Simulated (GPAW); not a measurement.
## Local fields in the dielectric function of ZnS2 (Pa-3)

Aim: the dielectric function of ZnS2 (Pa-3), with and without local fields.

Calculated with GPAW 26.7.0; LDA and many-body steps on it, plane waves.

Most raw output is cut from this account.

## (1) The starting structure

The structure is cubic, space group Pa-3 (No. 205). The conventional cell has a = 5.945 Å, b = 5.945 Å, c = 5.945 Å, α = 90.00°, β = 90.00°, γ = 90.00°. Zn has 6 S at 2.52 Å nearest. Nearest to S lie 1 S at 2.06 Å and 3 Zn at 2.52 Å. Farther neighbours and most contacts between anions are not listed.

Coordinates:

```xyz
12
Lattice="5.9454 0.0000 0.0000 0.0000 5.9454 0.0000 0.0000 0.0000 5.9454" Properties=species:S:1:pos:R:3 pbc="T T T"
Zn    2.9727    2.9727    0.0000
Zn    2.9727    0.0000    2.9727
Zn    0.0000    2.9727    2.9727
Zn    0.0000    0.0000    0.0000
S     0.5960    5.3494    2.3767
S     5.3494    2.3767    0.5960
S     2.3767    0.5960    5.3494
S     3.5687    3.5687    3.5687
S     5.3494    0.5960    3.5687
S     0.5960    3.5687    5.3494
S     3.5687    5.3494    0.5960
S     2.3767    2.3767    2.3767
```

The cell and positions are those that the Materials Project relaxed with its own functionals (PBE, PBE+U or r2SCAN), kept fixed.

## (2) Empty states on the mesh, 4×4×4 mesh, 279 bands

This step: GPAW 26.7.0; DFT, LDA, plane waves, PAW.

The sums over transitions need many empty states on a uniform mesh; this step solves for them.

File run.py:

```python
import json
import numpy as np
from gpaw.mpi import world
from gpaw import GPAW

calc = GPAW('gs.gpw').fixed_density(kpts={'size': (4, 4, 4), 'gamma': True},
    nbands=325,
    convergence={'bands': 279},
    txt='nscf.txt')
calc.write('full.gpw', mode='all')
res = {}
kpts = calc.get_ibz_k_points()
res['kpts'] = kpts
res['eigenvalues'] = [calc.get_eigenvalues(kpt=k) for k in range(len(kpts))]
res['n_electrons'] = calc.get_number_of_electrons()

if world.rank == 0:
    with open('result.json', 'w') as f:
        json.dump(res, f, default=lambda x: x.tolist())
```

On the command line:

```
> mpirun -n 4 gpaw python run.py
```

Wall time 9.9 min (4 MPI ranks of Arm Neoverse V1, shared host); peak memory 2 GiB; 40 min of CPU time.

This step gave:

```yaml
gap: 1.262 eV
k_of_the_valence_top: 0, 0, 0
k_of_the_conduction_bottom: 0.25, 0.25, 0.25
least_direct_gap: 1.640 eV
k_points_computed: 14
lowest_point_of_the_top_converged_band_above_the_valence_top: 51.7937 eV
```

On this mesh the gap is 1.262 eV.

## (3) RPA response

The response function is computed on a frequency grid, with local fields up to the given cutoff.

This step: linear response, RPA, on LDA, plane waves, PAW.

File run.py:

```python
import json
import numpy as np
from gpaw.mpi import world
from gpaw.response.df import DielectricFunction

df = DielectricFunction('full.gpw',
    ecut=50,
    nbands=279,
    eta=0.2,
    frequencies={'type': 'nonlinear', 'domega0': 0.05, 'omega2': 10.0},
    intraband=False,
    txt='df.txt')
res = {'optical': {}, 'eels': []}
for d in 'x':
    y0, y = df.get_dielectric_function(direction=d, xc='RPA', filename=None)
    res['optical'][d] = [y0.real, y0.imag, y.real, y.imag]
res['w'] = df.get_frequencies()
for q_c in [[0.25, 0, 0], [0.5, 0, 0], [0.75, 0, 0], [1.25, 0, 0]]:
    res['eels'].append(df.get_eels_spectrum(q_c=q_c, xc='RPA', filename=None))

if world.rank == 0:
    with open('result.json', 'w') as f:
        json.dump(res, f, default=lambda x: x.tolist())
```

On the command line:

```
> mpirun -n 4 gpaw python run.py
```

Run time: 9.4 min. Hardware: 4 MPI ranks; peak memory 3.5 GiB; 38 min of CPU time.

Numbers from this step:

```yaml
eps_at_zero_frequency: 8.806
the_same_without_local_fields: 9.705
```

The static value is 8.81.

The ε₂ has structure finer than the step of the table below, so its rows give means over 1 eV, whole bins alone (the curve runs from 0 to 39.8 eV). Peaks (eV: height): xx, no local fields 3.6: 10.2, 5.0: 12.3; xx, local fields 3.6: 9.47, 5.0: 9.96.

RPA, broadening 0.2 eV. Table of ε₂ by photon energy; means over each step:

```
photon energy (eV)  xx, no local fields  xx, local fields
                 1                0.319             0.303
                 2                 2.85              2.83
                 3                 6.05              5.70
                 4                 9.06              8.02
                 5                 10.9              8.87
                 6                 9.99              8.05
                 7                 9.37              7.56
                 8                 6.57              5.79
                 9                 4.78              4.37
                10                 3.05              3.13
                11                 2.16              2.24
                12                 1.80              1.78
                13                 1.38              1.42
                14                 1.05              1.20
                15                0.812             0.941
                16                0.619             0.767
                17                0.524             0.645
                18                0.424             0.552
                19                0.345             0.490
                20                0.286             0.423
                21                0.247             0.363
                22                0.195             0.309
                23                0.168             0.274
                24                0.143             0.254
                25                0.125             0.221
                26                0.113             0.209
                27               0.0944             0.196
                28               0.0866             0.172
                29               0.0797             0.156
                30               0.0677             0.130
                31               0.0617             0.108
                32               0.0610            0.0923
                33               0.0570            0.0771
                34               0.0544            0.0701
                35               0.0524            0.0619
                36               0.0553            0.0595
                37               0.0567            0.0589
                38               0.0536            0.0549
                39               0.0488            0.0511
```

Optical limit, local fields. Table of loss function, xx by energy loss; read off at these points:

energy loss (eV), loss function, xx and a bar:
```
      0.0       0.00 
      1.0       0.00 
      2.0       0.02 
      3.0       0.04 #
      4.0       0.08 #
      5.0       0.08 #
      6.0       0.12 #
      7.0       0.14 ##
      8.0       0.16 ##
      9.0       0.19 ##
     10.0       0.24 ###
     11.0       0.34 ####
     12.0       0.42 #####
     13.0       0.56 #######
     14.0       0.64 ########
     15.0       0.87 ###########
     16.0       1.07 ##############
     17.0       1.41 ##################
     18.0       1.77 #######################
     19.0       2.03 ##########################
     20.0       2.24 #############################
     20.2       2.36 ##############################
     21.0       2.24 #############################
     22.0       2.04 ##########################
     23.0       1.60 ####################
     24.0       1.31 #################
     25.0       1.05 #############
     26.0       0.82 ##########
     27.0       0.76 ##########
     28.0       0.60 ########
     29.0       0.52 #######
     30.0       0.41 #####
     31.0       0.32 ####
     32.0       0.25 ###
     33.0       0.19 ##
     34.0       0.16 ##
     35.0       0.13 ##
     36.0       0.12 ##
     37.0       0.11 #
     38.0       0.10 #
     39.0       0.09 #
```

RPA, local fields; q along the first reciprocal vector. -Im 1/eps(q) against energy loss; read off at these points:

```
energy loss (eV)  q = 0.264 1/A  q = 0.528 1/A  q = 0.793 1/A  q = 1.321 1/A
             0.0              0              0              0              0
             2.0         0.0163        0.00960        0.00910        0.00522
             4.0         0.0713         0.0602         0.0562         0.0453
             6.0          0.114          0.139          0.117         0.0941
             8.0          0.154          0.145          0.167          0.148
            10.0          0.240          0.219          0.212          0.201
            12.0          0.407          0.379          0.341          0.260
            14.0          0.630          0.520          0.473          0.333
            16.0           1.02          0.894          0.705          0.474
            18.0           1.54           1.33          0.983          0.485
            20.0           2.05           1.67           1.34          0.614
            21.0           2.19           2.09           1.60          0.686
            22.0           1.96           1.88           1.63          0.796
            22.8           1.73           1.80           1.74          0.874
            24.0           1.35           1.51           1.64           1.07
            26.0          0.867           1.01           1.25           1.23
            26.8          0.795          0.879           1.12           1.28
            28.0          0.656          0.708          0.853           1.22
            30.0          0.421          0.445          0.513          0.945
            32.0          0.288          0.312          0.355          0.613
            34.0          0.200          0.220          0.249          0.425
            36.0          0.161          0.177          0.204          0.317
            38.0          0.154          0.167          0.184          0.262
```

## (4) ALDA response

This step: linear response, ALDA, on LDA, plane waves, PAW.

Edit run.py of step 3 so:

```diff
@@ -14,7 +14,7 @@
 for d in 'x':
-    y0, y = df.get_dielectric_function(direction=d, xc='RPA', filename=None)
+    y0, y = df.get_dielectric_function(direction=d, xc='ALDA', filename=None)
     res['optical'][d] = [y0.real, y0.imag, y.real, y.imag]
 res['w'] = df.get_frequencies()
-for q_c in [[0.25, 0, 0], [0.5, 0, 0], [0.75, 0, 0], [1.25, 0, 0]]:
-    res['eels'].append(df.get_eels_spectrum(q_c=q_c, xc='RPA', filename=None))
+for q_c in [[0.75, 0, 0]]:
+    res['eels'].append(df.get_eels_spectrum(q_c=q_c, xc='ALDA', filename=None))
```

On the command line:

```
> mpirun -n 4 gpaw python run.py
```

Elapsed: 3.9 min, on 4 MPI ranks; peak memory 3.5 GiB; 16 min of CPU time.

Numbers from this step:

- ε at zero frequency: 9.037
- the same without local fields: 9.705

The static value is 9.04.

The ε₂ has structure finer than the step of the table below, so its rows give means over 2 eV, whole bins alone (the curve runs from 0 to 39.8 eV). Peaks (eV: height): xx, no local fields 3.6: 10.2, 5.0: 12.3; xx, local fields 3.6: 9.74, 5.0: 10.5.

ALDA, broadening 0.2 eV. The ε₂ by photon energy; means over each step:

```
photon energy (eV)  xx, no local fields  xx, local fields
                 2                 2.82              2.81
                 4                 8.96              8.13
                 6                 10.2              8.63
                 8                 6.79              5.96
                10                 3.18              3.25
                12                 1.78              1.84
                14                 1.07              1.21
                16                0.643             0.782
                18                0.424             0.552
                20                0.290             0.403
                22                0.201             0.292
                24                0.144             0.228
                26                0.111             0.183
                28               0.0866             0.140
                30               0.0691             0.100
                32               0.0596            0.0715
                34               0.0542            0.0588
                36               0.0555            0.0550
                38               0.0534            0.0525
```

## (5) RPA response, local-field cutoff (4×4×4 mesh, 279 bands, screening to 100 eV, broadening 0.2 eV)

This step: linear response, RPA, on LDA, plane waves, PAW.

Edit run.py of step 4 so:

```diff
@@ -6,3 +6,3 @@
 df = DielectricFunction('full.gpw',
-    ecut=50,
+    ecut=100,
     nbands=279,
@@ -14,3 +14,3 @@
 for d in 'x':
-    y0, y = df.get_dielectric_function(direction=d, xc='ALDA', filename=None)
+    y0, y = df.get_dielectric_function(direction=d, xc='RPA', filename=None)
     res['optical'][d] = [y0.real, y0.imag, y.real, y.imag]
@@ -18,3 +18,3 @@
 for q_c in [[0.75, 0, 0]]:
-    res['eels'].append(df.get_eels_spectrum(q_c=q_c, xc='ALDA', filename=None))
+    res['eels'].append(df.get_eels_spectrum(q_c=q_c, xc='RPA', filename=None))
```

On the command line:

```
> mpirun -n 4 gpaw python run.py
```

The job ended after 5 min (4 MPI ranks; peak memory 13 GiB; 20 min of CPU time).

This step gave:

```
ε at zero frequency           : 8.708
the same without local fields : 9.705
```

The static value is 8.71.

## (6) RPA response, fewer bands (4×4×4 mesh, 50 bands, screening to 50 eV, broadening 0.2 eV)

Edit run.py of step 5 so:

```diff
@@ -6,4 +6,4 @@
 df = DielectricFunction('full.gpw',
-    ecut=100,
-    nbands=279,
+    ecut=50,
+    nbands=50,
     eta=0.2,
@@ -17,3 +17,3 @@
 res['w'] = df.get_frequencies()
-for q_c in [[0.75, 0, 0]]:
+for q_c in []:
     res['eels'].append(df.get_eels_spectrum(q_c=q_c, xc='RPA', filename=None))
```

On the command line:

```
> mpirun -n 4 gpaw python run.py
```

Run time: 7.3 s. Hardware: 4 MPI ranks; peak memory 1.9 GiB.

Numbers from this step:

| Quantity | Value |
| --- | --- |
| ε at zero frequency | 3.736 |
| the same without local fields | 3.857 |

## (7) RPA response, scissors (4×4×4 mesh, 279 bands, screening to 50 eV, broadening 0.2 eV)

Edit run.py of step 6 so:

```diff
@@ -7,3 +7,3 @@
     ecut=50,
-    nbands=50,
+    nbands=279,
     eta=0.2,
@@ -11,2 +11,3 @@
     intraband=False,
+    eshift=1.5,
     txt='df.txt')
```

On the command line:

```
> mpirun -n 4 gpaw python run.py
```

Elapsed: 81 s, on 4 MPI ranks; peak memory 3.3 GiB.

This step gave:

```yaml
eps_at_zero_frequency: 6.940
the_same_without_local_fields: 7.597
```

The static value is 6.94.

## (8) RPA response, q off the mesh (4×4×4 mesh, 279 bands, screening to 30 eV, broadening 0.2 eV)

Edit run.py of step 7 so:

```diff
@@ -6,3 +6,3 @@
 df = DielectricFunction('full.gpw',
-    ecut=50,
+    ecut=30,
     nbands=279,
@@ -11,3 +11,2 @@
     intraband=False,
-    eshift=1.5,
     txt='df.txt')
@@ -18,3 +17,3 @@
 res['w'] = df.get_frequencies()
-for q_c in []:
+for q_c in [[0.137, 0, 0]]:
     res['eels'].append(df.get_eels_spectrum(q_c=q_c, xc='RPA', filename=None))
```

On the command line:

```
> mpirun -n 4 gpaw python run.py
```

It took 87 s on 4 MPI ranks; peak memory 2.5 GiB.

The run stopped with an error after 87 s.

The program's words: ValueError: Requested k-point is not on the grid. Please check that your q-points of interest are commensurate with the k-point grid.

The fault put into this input: q off the mesh.

## (9) The runs together

Times are wall times on 4 MPI ranks of Arm Neoverse V1, shared host, good to a factor of about two.

```
                                                                                             run  ε(0)  without local fields     time
                                                                                    RPA response  8.81                  9.71  9.4 min
                                                                                   ALDA response  9.04                  9.71  3.9 min
RPA response, local-field cutoff (4×4×4 mesh, 279 bands, screening to 100 eV, broadening 0.2 eV)  8.71                  9.71    5 min
         RPA response, fewer bands (4×4×4 mesh, 50 bands, screening to 50 eV, broadening 0.2 eV)  3.74                  3.86    7.3 s
           RPA response, scissors (4×4×4 mesh, 279 bands, screening to 50 eV, broadening 0.2 eV)  6.94                  7.60     81 s
```

## (10) Results

| Quantity | Value |
| --- | --- |
| RPA response | ε(0) 8.81 |
| ALDA response | ε(0) 9.04 |
| RPA response, local-field cutoff (4×4×4 mesh, 279 bands, screening to 100 eV, broadening 0.2 eV) | ε(0) 8.71 |
| RPA response, fewer bands (4×4×4 mesh, 50 bands, screening to 50 eV, broadening 0.2 eV) | ε(0) 3.74 |
| RPA response, scissors (4×4×4 mesh, 279 bands, screening to 50 eV, broadening 0.2 eV) | ε(0) 6.94 |

**Reading.** In the optical limit the electronic ε(0) is 8.81, against 9.71 without local fields. ALDA response: ε(0) = 9.04. RPA response, local-field cutoff (4×4×4 mesh, 279 bands, screening to 100 eV, broadening 0.2 eV): ε(0) = 8.71. RPA response, fewer bands (4×4×4 mesh, 50 bands, screening to 50 eV, broadening 0.2 eV): ε(0) = 3.74. RPA response, scissors (4×4×4 mesh, 279 bands, screening to 50 eV, broadening 0.2 eV): ε(0) = 6.94. ε(0) converges slowly with a Γ-centred mesh, and this one is not shown settled. Unless a shift is named, the levels are those of the density functional, and only a kernel with a long-range part can bind an exciton.

[Paths, hosts, dates, memory and timing lines, banners, echoed tables and standing remarks are left out of the program output.]

[Logs are printed without paths, hosts, clocks, repeated set-up lines and the standing remarks that a program may print on its own settings, such as how far it seeks lower states.]

[Runs of the session that timed out or met a known fault of the program may be left out.]

[Hosts, paths, dates, database ids (printed as entryN), source tags and the programs' standing remarks are cut or masked in the printed files.]
